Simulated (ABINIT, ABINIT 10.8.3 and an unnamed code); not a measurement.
# Do two plane-wave codes agree on K2LiGaF6 (Fm-3m)?

At matched settings, how closely do two programs agree for K2LiGaF6 (Fm-3m)?

Main program and level: ABINIT 10.8.3 and the unnamed code; PBEsol and many-body steps on it, plane waves.

## 1. The starting structure

The structure is cubic, space group Fm-3m (No. 225). Conventional cell: a = 8.108 Å, b = 8.108 Å, c = 8.108 Å, α = 90.00°, β = 90.00°, γ = 90.00°. Nearest to K lie 12 F at 2.87 Å. Nearest to Li lie 6 F at 2.12 Å. Ga has 6 F at 1.93 Å nearest. F has 1 Ga at 1.93 Å and 1 Li at 2.12 Å and 4 K at 2.87 Å nearest. Farther neighbours and most contacts between anions are not listed.

The cell and positions are those that the Materials Project relaxed with its own functionals (PBE, PBE+U or r2SCAN), kept fixed.

## 2. Empty states on the mesh, 2×2×2 mesh, 282 bands

This step: ABINIT 10.8.3; DFT, PBEsol, plane waves, norm-conserving pseudopotentials.

The sums over transitions need many empty states on a uniform mesh; this step solves for them.

Contents of run.abi:

```
acell 3*1.0 Angstrom
rprim 
  -0.000000000000 4.054210000000 4.054210000000
  4.054210000000 -0.000000000000 4.054210000000
  4.054210000000 4.054210000000 -0.000000000000
ntypat 4
znucl 19 3 31 9
natom 10
typat 1 1 2 3 4 4 4 4 4 4
xred 
  0.750000000000 0.750000000000 0.750000000000
  0.250000000000 0.250000000000 0.250000000000
  0.500000000000 0.500000000000 0.500000000000
  0.000000000000 0.000000000000 0.000000000000
  0.761506000000 0.238494000000 0.238494000000
  0.238494000000 0.238494000000 0.761506000000
  0.238494000000 0.761506000000 0.761506000000
  0.238494000000 0.761506000000 0.238494000000
  0.761506000000 0.238494000000 0.761506000000
  0.761506000000 0.761506000000 0.238494000000
pp_dirpath "pseudos"
pseudos "K.upf, Li.upf, Ga.upf, F.upf"
ecut 45
ngkpt 2 2 2
nshiftk 1
shiftk 0 0 0
kptopt 1
chksymbreak 0
iscf -2
irdden 1
istwfk *1
nband 282
nbdbuf 24
tolwfr 1e-09
nstep 60
prtvol 0
indata_prefix "in"
outdata_prefix "out"
tmpdata_prefix "tmp"
```

On the command line:

```console
> OMP_NUM_THREADS=1 mpirun -n 3 abinit run.abi > log
```

Numbers of over 12 decimals in the logs are rounded to 6 here.

Log:

```text
.Version 10.8.3 of ABINIT. v10.8.2 released Aug 2026.

 Symmetries : space group Fm -3 m (#225); Bravais cF (face-center cubic)
[... echo of the input left out ...]
== DATASET  1 ==================================================================
-   mpi_nproc: 3, omp_nthreads: 1 (-1 if OMP is not activated)

--- !DatasetInfo
iteration_state: {dtset: 1, }
dimensions: {natom: 10, nkpt: 3, mband: 282, nsppol: 1, nspinor: 1, nspden: 1, mpw: 12986, }
cutoff_energies: {ecut:  45.0, pawecutdg:  -1.0, }
[...]
2.88599    2.88599    2.88599    2.90654    2.90654    2.90654    2.91898    2.92747
   2.92901    2.92901    2.94772    2.94772    2.94772    3.03991    3.04053    3.04352
   3.06015    3.06910
 prteigrs : prtvol=0 or 1, do not print more k-points.

== END DATASET(S) ==============================================================
================================================================================

 -outvars: echo values of variables after computation  --------
            nband         282
             nkpt           3
          spgroup         225
 [... the other variables as echoed above ...]

 Calculation completed.
```

Run time: 4 min. Hardware: 3 MPI ranks of Intel Xeon Platinum 8375C at 2.90GHz (Ice Lake), shared host; peak memory 0.5 GiB; 12 min of CPU time.

This step gave:

* gap: 6.016 eV
* k of the valence top: 0, 0, 0
* k of the conduction bottom: 0, 0, 0
* least direct gap: 6.016 eV
* k points computed: 3
* lowest point of the top converged band, above the valence top: 76.5141 eV

On this mesh the gap is 6.016 eV.

The density comes from a self-consistent run that is not shown.

## 3. Screening, 2×2×2 mesh, 130 bands, screening to 114.3 eV

The RPA dielectric matrix is built and inverted for each q.

This step: RPA screening on PBEsol, plane waves, norm-conserving pseudopotentials.

Edit run.abi of step 2 so:

```diff
@@ -28,10 +28,11 @@
 chksymbreak 0
-iscf -2
-irdden 1
 istwfk *1
-nband 282
-nbdbuf 24
-tolwfr 1e-09
-nstep 60
-prtvol 0
+occopt 1
+irdwfk 1
+optdriver 3
+nband 130
+ecuteps 4.2
+inclvkb 2
+awtr 1
+symchi 1
 indata_prefix "in"
```

On the command line:

```console
> OMP_NUM_THREADS=1 mpirun -n 4 abinit run.abi > log
```

Log:

```text
.Version 10.8.3 of ABINIT. v10.8.2 released Aug 2026.

 Symmetries : space group Fm -3 m (#225); Bravais cF (face-center cubic)
[... echo of the input left out ...]
== DATASET  1 ==================================================================
-   mpi_nproc: 4, omp_nthreads: 1 (-1 if OMP is not activated)

--- !DatasetInfo
iteration_state: {dtset: 1, }
dimensions: {natom: 10, nkpt: 3, mband: 130, nsppol: 1, nspinor: 1, nspden: 1, mpw: 12986, }
cutoff_energies: {ecut:  45.0, pawecutdg:  -1.0, }
electrons: {nelect:   8.40000000E+01, charge:   0.00000000E+00, occopt:   1.00000000E+00, tsmear:   1.00000000E-02, }

 SCREENING: Calculation of the susceptibility and dielectric matrices

 Based on a program developped by R.W. Godby, V. Olevano, G. Onida, and L. Reining.
 Incorporated in ABINIT by V. Olevano, G.-M. Rignanese, and M. Torrent.
.Using double precision arithmetic ; gwpc =  8

[... cell and pseudopotentials left out ...]
--------------------------------------------------------------------------------

 ==== K-mesh for the wavefunctions ====
 Number of points in the irreducible wedge :     3
[... list of points left out ...]
 Together with 48 symmetry operations and time-reversal symmetry
 yields     8 points in the full Brillouin Zone.

 ==== Q-mesh for the screening function ====
 Number of points in the irreducible wedge :     3
[... list of points left out ...]
 Together with 48 symmetry operations and time-reversal symmetry
 yields     8 points in the full Brillouin Zone.

 setmesh: FFT mesh size selected  =    45x   45x   45
          total number of points  =        91125

 vcoul_init : cutoff-mode = AUXILIARY_FUNCTION
 q-points for optical limit:   1
     1)      0.000010    0.000020    0.000030

- screening: taking advantage of time-reversal symmetry
- Maximum band index for partially occupied states nbvw = 42
- Remaining bands to be divided among processors   nbcw = 88
- Number of bands treated by each node ~22

 Number of electrons calculated from density =   84.0000; Expected =   84.0000
 average of density, n =  0.093397
 r_s =    1.3673
 omega_plasma =   29.4797 [eV]

 calculating chi0 at frequencies [eV] :
  1    0.000000E+00    0.000000E+00
  2    0.000000E+00    2.947967E+01

--------------------------------------------------------------------------------
  q-point number  1        q = ( 0.000000, 0.000000, 0.000000) [r.l.u.]
--------------------------------------------------------------------------------
[... chi0 elements left out ...]
 For q-point:  0.000010 0.000020 0.000030
  dielectric constant =   2.0873
  dielectric constant without local fields =   2.2601

  Average fulfillment of the sum rule on Im[epsilon] for q-point    1 :     32.37  [%]
[... wings left out ...]
  q-point number  2        q = ( 0.500000, 0.000000, 0.000000) [r.l.u.]
--------------------------------------------------------------------------------
[... chi0 elements left out ...]
  Average fulfillment of the sum rule on Im[epsilon] for q-point    2 :     36.95  [%]

 [... 1 further q-points ...]
```

Elapsed: 56 s, on 4 MPI ranks; peak memory 2.3 GiB; 3.7 min of CPU time.

Numbers from this step:

```
ε∞ with local fields, on this mesh, along the program's q direction : 2.087
the same without local fields                                       : 2.260
plasma frequency                                                    : 29.48 eV
plane waves in the screening matrix                                 : 339
```

Local fields lower ε∞ by 8 %. On a Γ-centred mesh this coarse the value itself is usually too large, while a short band sum pulls it down.

## 4. ABINIT, norm-conserving, Godby-Needs plasmon pole

The self-energy is evaluated for the states that the input lists, and the levels follow from it, in one-shot runs by the linearised quasiparticle equation.

This step: G0W0 on PBEsol, plane waves, norm-conserving pseudopotentials.

Edit run.abi of step 3 so:

```diff
@@ -31,8 +31,15 @@
 irdwfk 1
-optdriver 3
+optdriver 4
 nband 130
+gwcalctyp 0
+ecutsigx 45
+symsigma 1
+nkptgw 1
+kptgw 
+  0.0000000000 0.0000000000 0.0000000000
+bdgw 
+  40 46
 ecuteps 4.2
-inclvkb 2
-awtr 1
-symchi 1
+irdscr 1
+ppmodel 1
 indata_prefix "in"
```

Log:

```text
.Version 10.8.3 of ABINIT. v10.8.2 released Aug 2026.

 Symmetries : space group Fm -3 m (#225); Bravais cF (face-center cubic)
[... echo of the input left out ...]
== DATASET  1 ==================================================================
-   mpi_nproc: 4, omp_nthreads: 1 (-1 if OMP is not activated)

--- !DatasetInfo
iteration_state: {dtset: 1, }
dimensions: {natom: 10, nkpt: 3, mband: 130, nsppol: 1, nspinor: 1, nspden: 1, mpw: 12986, }
cutoff_energies: {ecut:  45.0, pawecutdg:  -1.0, }
electrons: {nelect:   8.40000000E+01, charge:   0.00000000E+00, occopt:   1.00000000E+00, tsmear:   1.00000000E-02, }

 SIGMA: Calculation of the GW corrections

 Based on a program developped by R.W. Godby, V. Olevano, G. Onida, and L. Reining.
 Incorporated in ABINIT by V. Olevano, G.-M. Rignanese, and M. Torrent.
.Using double precision arithmetic ; gwpc =  8

[... cell and pseudopotentials left out ...]
--------------------------------------------------------------------------------

 ==== K-mesh for the wavefunctions ====
 Number of points in the irreducible wedge :     3
[... list of points left out ...]
 Together with 48 symmetry operations and time-reversal symmetry
 yields     8 points in the full Brillouin Zone.

 ==== Q-mesh for screening function ====
 Number of points in the irreducible wedge :     3
[... list of points left out ...]
 Together with 48 symmetry operations and time-reversal symmetry
 yields     8 points in the full Brillouin Zone.

 vcoul_init : cutoff-mode = AUXILIARY_FUNCTION
 q-points for optical limit:   1
     1)      0.000010    0.000020    0.000030
 setmesh: FFT mesh size selected  =    72x   72x   72
          total number of points  =       373248

 Number of electrons calculated from density =   84.0000; Expected =   84.0000
 average of density, n =  0.093397
 r_s =    1.3673
 omega_plasma =   29.4797 [eV]

 === KS Band Gaps ===
  >>>> For spin  1
   Minimum direct gap =   6.0157 [eV], located at k-point      :   0.0000  0.0000  0.0000
   Fundamental gap    =   6.0157 [eV], Top of valence bands at :   0.0000  0.0000  0.0000
                                       Bottom of conduction at :   0.0000  0.0000  0.0000
 SIGMA fundamental parameters:
 PLASMON POLE MODEL  1
 number of plane-waves for SigmaX                12939
 number of plane-waves for SigmaC and W            339
 number of plane-waves for wavefunctions         12939
 number of bands                                   130
 number of independent spin polarizations            1
 number of spinorial components                      1
 number of k-points in IBZ                           3
 number of q-points in IBZ                           3
 number of symmetry operations                      48
 number of k-points in BZ                            8
 number of q-points in BZ                            8
 number of frequencies for dSigma/dE                 9
 frequency step for dSigma/dE [eV]                0.25
 number of omega for Sigma on real axis              0
 max omega for Sigma on real axis  [eV]           0.00
 zcut for avoiding poles [eV]                     0.10

 EPSILON^-1 parameters (SCR file):
 dimension of the eps^-1 matrix on file            339
 dimension of the eps^-1 matrix used               339
 number of plane-waves for wavefunctions         12939
 number of bands                                   130
 number of q-points in IBZ                           3
 number of frequencies                               2
 number of real frequencies                          1
 number of imag frequencies                          1

 matrix elements of self-energy operator (all in [eV])

 Perturbative Calculation

--- !SelfEnergy_ee
iteration_state: {dtset: 1, }
kpoint     : [   0.000,    0.000,    0.000, ]
spin       : 1
KS_gap     :    6.016
QP_gap     :   10.145
Delta_QP_KS:    4.129
data: !SigmaeeData |
     Band     E0 <VxcDFT>   SigX SigC(E0)      Z dSigC/dE  Sig(E)    E-E0       E
       40   0.077 -22.688 -30.160   5.262   0.816  -0.226 -24.491  -1.803  -1.726
       41   0.077 -22.688 -30.160   5.262   0.816  -0.226 -24.491  -1.803  -1.726
       42   0.077 -22.688 -30.160   5.262   0.816  -0.226 -24.491  -1.803  -1.726
       43   6.093 -14.056  -9.138  -2.289   0.885  -0.130 -11.730   2.326   8.418
       44   9.949 -11.211  -5.658  -2.600   0.895  -0.117  -8.566   2.644  12.593
       45   9.949 -11.211  -5.658  -2.600   0.895  -0.117  -8.566   2.644  12.593
       46   9.949 -11.211  -5.658  -2.600   0.895  -0.117  -8.566   2.644  12.593

== END DATASET(S) ==============================================================
================================================================================

 -outvars: echo values of variables after computation  --------
           etotal      0.0000000000E+00
            nband         130
             nkpt           3
          spgroup         225
 [... the other variables as echoed above ...]

 Calculation completed.
```

Elapsed: 11 s, on 4 MPI ranks; peak memory 2.2 GiB; 45 s of CPU time.

Numbers from this step:

```yaml
g0w0_gap_on_the_points_computed: 10.14 eV
starting_gap_on_the_mesh: 6.016 eV
k_of_the_valence_top: 0, 0, 0
k_of_the_conduction_bottom: 0, 0, 0
z_at_the_valence_top: 0.816
z_at_the_conduction_bottom: 0.885
least_direct_g0w0_gap_on_the_computed_points: 10.14 eV
```

The gap on the mesh goes from 6.02 eV to 10.14 eV, a correction of +4.13 eV.

## 5. Screening, 2×2×2 mesh, 130 bands, screening to 114.3 eV

This step: RPA screening on PBEsol, plane waves, norm-conserving pseudopotentials.

Edit run.abi of step 4 so:

```diff
@@ -31,15 +31,14 @@
 irdwfk 1
-optdriver 4
+optdriver 3
 nband 130
-gwcalctyp 0
-ecutsigx 45
-symsigma 1
-nkptgw 1
-kptgw 
-  0.0000000000 0.0000000000 0.0000000000
-bdgw 
-  40 46
 ecuteps 4.2
-irdscr 1
-ppmodel 1
+inclvkb 2
+awtr 1
+symchi 1
+gwcalctyp 2
+nfreqre 16
+freqremax 40 eV
+nfreqim 8
+spmeth 1
+nomegasf 120
 indata_prefix "in"
```

Log:

```text
.Version 10.8.3 of ABINIT. v10.8.2 released Aug 2026.

 Symmetries : space group Fm -3 m (#225); Bravais cF (face-center cubic)
[... echo of the input left out ...]
== DATASET  1 ==================================================================
-   mpi_nproc: 4, omp_nthreads: 1 (-1 if OMP is not activated)

--- !DatasetInfo
iteration_state: {dtset: 1, }
dimensions: {natom: 10, nkpt: 3, mband: 130, nsppol: 1, nspinor: 1, nspden: 1, mpw: 12986, }
cutoff_energies: {ecut:  45.0, pawecutdg:  -1.0, }
electrons: {nelect:   8.40000000E+01, charge:   0.00000000E+00, occopt:   1.00000000E+00, tsmear:   1.00000000E-02, }

 SCREENING: Calculation of the susceptibility and dielectric matrices

 Based on a program developped by R.W. Godby, V. Olevano, G. Onida, and L. Reining.
 Incorporated in ABINIT by V. Olevano, G.-M. Rignanese, and M. Torrent.
.Using double precision arithmetic ; gwpc =  8

[... cell and pseudopotentials left out ...]
--------------------------------------------------------------------------------

 ==== K-mesh for the wavefunctions ====
 Number of points in the irreducible wedge :     3
[... list of points left out ...]
 Together with 48 symmetry operations and time-reversal symmetry
 yields     8 points in the full Brillouin Zone.

 ==== Q-mesh for the screening function ====
 Number of points in the irreducible wedge :     3
[... list of points left out ...]
 Together with 48 symmetry operations and time-reversal symmetry
 yields     8 points in the full Brillouin Zone.

 setmesh: FFT mesh size selected  =    45x   45x   45
          total number of points  =        91125

 vcoul_init : cutoff-mode = AUXILIARY_FUNCTION
 q-points for optical limit:   1
     1)      0.000010    0.000020    0.000030

- screening: taking advantage of time-reversal symmetry
- Maximum band index for partially occupied states nbvw = 42
- Remaining bands to be divided among processors   nbcw = 88
- Number of bands treated by each node ~22

 Number of electrons calculated from density =   84.0000; Expected =   84.0000
 average of density, n =  0.093397
 r_s =    1.3673
 omega_plasma =   29.4797 [eV]

 calculating chi0 at frequencies [eV] :
  1    0.000000E+00    0.000000E+00
  2    2.666667E+00    0.000000E+00
  3    5.333333E+00    0.000000E+00
[...]
23    0.000000E+00    7.507958E+01
 24    0.000000E+00    1.057129E+02

--------------------------------------------------------------------------------
  q-point number  1        q = ( 0.000000, 0.000000, 0.000000) [r.l.u.]
--------------------------------------------------------------------------------
[... chi0 elements left out ...]
  [... further frequencies ...]

 No. of calculated frequencies >  15, stop printing
 For q-point:  0.000010 0.000020 0.000030
  dielectric constant =   2.0924
  dielectric constant without local fields =   2.2663

  Average fulfillment of the sum rule on Im[epsilon] for q-point    1 :     32.37  [%]
[... wings left out ...]
  q-point number  2        q = ( 0.500000, 0.000000, 0.000000) [r.l.u.]
--------------------------------------------------------------------------------
[... chi0 elements left out ...]
  [... further frequencies ...]

 No. of calculated frequencies >  15, stop printing
  Average fulfillment of the sum rule on Im[epsilon] for q-point    2 :     36.95  [%]

 [... 1 further q-points ...]
```

Elapsed: 64 s, on 4 MPI ranks; peak memory 3.2 GiB; 4.3 min of CPU time.

Numbers from this step:

```
ε∞ with local fields, on this mesh, along the program's q direction : 2.092
the same without local fields                                       : 2.266
plasma frequency                                                    : 29.48 eV
plane waves in the screening matrix                                 : 339
```

(Continued in part 2 of 2.)

[Paths, hosts, dates, memory and timing lines, banners, echoed tables and standing remarks are left out of the program output.]

[Logs are printed without paths, hosts, clocks, repeated set-up lines and the standing remarks that a program may print on its own settings, such as how far it seeks lower states.]

[Runs of the session that timed out or met a known fault of the program may be left out.]

[Hosts, paths, dates, database ids (printed as entryN), source tags and the programs' standing remarks are cut or masked in the printed files.]

[G0W0 gaps are taken among the corrected bands and points alone; a level outside them can change the order at an edge.]

[Where the unnamed code stands beside ABINIT at settings called matched, ABINIT's density can come from a denser mesh and the files from another edition; pairs whose starting gaps differed by over 0.03 eV were left out, so agreement reads better than it is.]
